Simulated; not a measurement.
In doubt: the program warns that the response may not be converged on this k-mesh (in some of the runs), which bears on dielectric and field responses.

System: ZnIn2S4 (Fd-3m).

It takes space group Fd-3m (No. 227, cubic). Conventional cell: a = 10.590 Å, b = 10.590 Å, c = 10.590 Å, α = 90.00°, β = 90.00°, γ = 90.00°. Nearest to Zn lie 4 S at 2.37 Å. Nearest to In lie 6 S at 2.61 Å. S has 1 Zn at 2.37 Å and 3 In at 2.61 Å nearest. Farther neighbours and most contacts between anions are not listed.

```
Zn In S
1.0
     0.00000    5.29500    5.29500
     5.29500    0.00000    5.29500
     5.29500    5.29500    0.00000
Zn In S
2 4 8
Direct
  0.50000 0.50000 0.50000
  0.75000 0.75000 0.75000
  0.12500 0.12500 0.12500
  0.62500 0.12500 0.12500
  0.12500 0.12500 0.62500
  0.12500 0.62500 0.12500
  0.37104 0.37104 0.37104
  0.36311 0.87896 0.87896
  0.37104 0.37104 0.88689
  0.87896 0.36311 0.87896
  0.88689 0.37104 0.37104
  0.87896 0.87896 0.87896
  0.37104 0.88689 0.37104
  0.87896 0.87896 0.36311
```

Geometry: measured cell, ions relaxed with LDA. The runs that relaxed it are not among those shown. PAW set soft_2, made with PBE.

Gaps computed with an electronic-structure code without a self-energy: LDA 1.11 eV, LDA+SOC 1.11 eV, HSE06 2.48 eV and PBE0 3.17 eV. The mean ε∞ by LDA perturbation theory is 7.76.

Estimate the G0W0@LDA gap with 2×2×2 mesh, 999 empty bands, screening to 130 eV, default PAW files.

About 2.12 eV: on its mesh the run moves the gap from 1.12 eV by +1.01 eV, and the mesh misses the edges by 0.01 eV. Among the scalar-relativistic levels given, HSE06 is nearest (+0.36 eV). One-shot corrections scale roughly with one over ε∞, here 0.13. Bands and cutoff are finite, so the gap is not at the basis limit. The miss can reach some tenths of an eV and take either sign; the mesh is an error of its own. The 2×2×2 mesh is coarse for this cell (its supercell is 15 Å along the shortest edge). The RPA ε∞ on it, from the LDA start, is 13.05; such meshes misread the long-range screening, most where the gap is narrow. The many-body steps are scalar-relativistic: spin-orbit coupling is not in them.

Wall times in the study that this comes from, which may hold more runs than are used here (ZnIn2S4, 14 atoms, cutoff 420 eV), all on 1 × NVIDIA H100 80GB HBM3 (shared by up to 6 runs) with 3 threads of AMD EPYC 7R13 (Zen 3), shared host:

| run | level | k-mesh | empty bands | screening cutoff | frequencies | wall time |
| --- | --- | --- | --- | --- | --- | --- |
| SCF and bands | LDA | 4×4×4 | – | – | – | 8.3 s |
| G0W0 | LDA | 2×2×2 | 999 | 130 eV | contour deformation | 17 s |
| SCF and bands | HSE06 | 2×2×2 | – | – | – | 39 s |
| SCF and bands | LDA, spin-orbit | 4×4×4 | – | – | – | 9.2 s |
| dielectric response | LDA | 4×4×4 | – | – | – | 63 s |
| SCF and bands | PBE0 | 2×2×2 | – | – | – | 27 s |

[Paths, hosts, dates, memory and timing lines, banners, echoed tables and standing remarks are left out of the program output.]

[Logs are printed without paths, hosts, clocks, repeated set-up lines and the standing remarks that a program may print on its own settings, such as how far it seeks lower states.]

[Runs of the session that timed out or met a known fault of the program may be left out.]

[Cells called generated may have been cut or substituted from an entry of the Crystallography Open Database or the Materials Project.]

[Hosts, paths, dates, database ids (printed as entryN), source tags and the programs' standing remarks are cut or masked in the printed files.]
